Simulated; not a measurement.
# T-HfS2: band edges from 1 to 3 sheets (PBEsol)

How do the band edges of T-HfS2 move as sheets are stacked?

All values are computed: unnamed code, PBEsol, plane waves, scalar-relativistic unless marked; slabs or sheets with vacuum, the vacuum level from the planar mean of the electrostatic potential.

```
sheets  ionisation potential (eV)  affinity (eV)  gap (eV)                              gap on the path
     1                       6.39           5.13      1.26                        indirect, from Γ to M
     2                       6.37           5.16      1.21                        indirect, from Γ to M
     3                       6.21           5.18      1.03  indirect, from a point between K and Γ to M
```

From 1 to 3 sheets the gap goes from 1.26 to 1.03 eV: the valence top moves up by 0.18 eV and the conduction bottom down by 0.05 eV. Most of the change is in the valence band. Levels whose orbitals reach out of the sheet split into bonding and antibonding partners across the gap between sheets, and the partner nearer the gap forms the new edge.

Kohn–Sham gaps are too small, and the added screening by further sheets, which shifts true quasiparticle edges, is missing.

Measured cost of this study's runs, whether or not they are used above (HfS2, cutoff 420 eV), on shared hosts:

| run | level | atoms | k-mesh | hardware | wall time |
| --- | --- | --- | --- | --- | --- |
| relaxation of atoms | PBEsol+D3(BJ) | 3 | 6×6×1 | 4 threads of Intel Xeon 6975P-C (Granite Rapids) | 3.2 s |
| SCF, states at listed k-points, fields at the nuclei and DOS | PBEsol | 3 | 12×12×1 | 4 threads of Intel Xeon 6975P-C (Granite Rapids) | 5.1 s |
| relaxation of atoms | PBEsol+D3(BJ) | 6 | 6×6×1 | 4 threads of Intel Xeon 6975P-C (Granite Rapids) | 5.9 s |
| SCF, states at listed k-points, fields at the nuclei and DOS | PBEsol | 6 | 12×12×1 | 4 threads of Intel Xeon 6975P-C (Granite Rapids) | 11 s |
| relaxation of atoms | PBEsol+D3(BJ) | 9 | 6×6×1 | 4 threads of Arm Neoverse V1 | 14 s |
| SCF, states at listed k-points, fields at the nuclei and DOS | PBEsol | 9 | 12×12×1 | 4 threads of Arm Neoverse V1 | 26 s |

[Logs are printed without paths, hosts, clocks, repeated set-up lines and the standing remarks that a program may print on its own settings, such as how far it seeks lower states.]
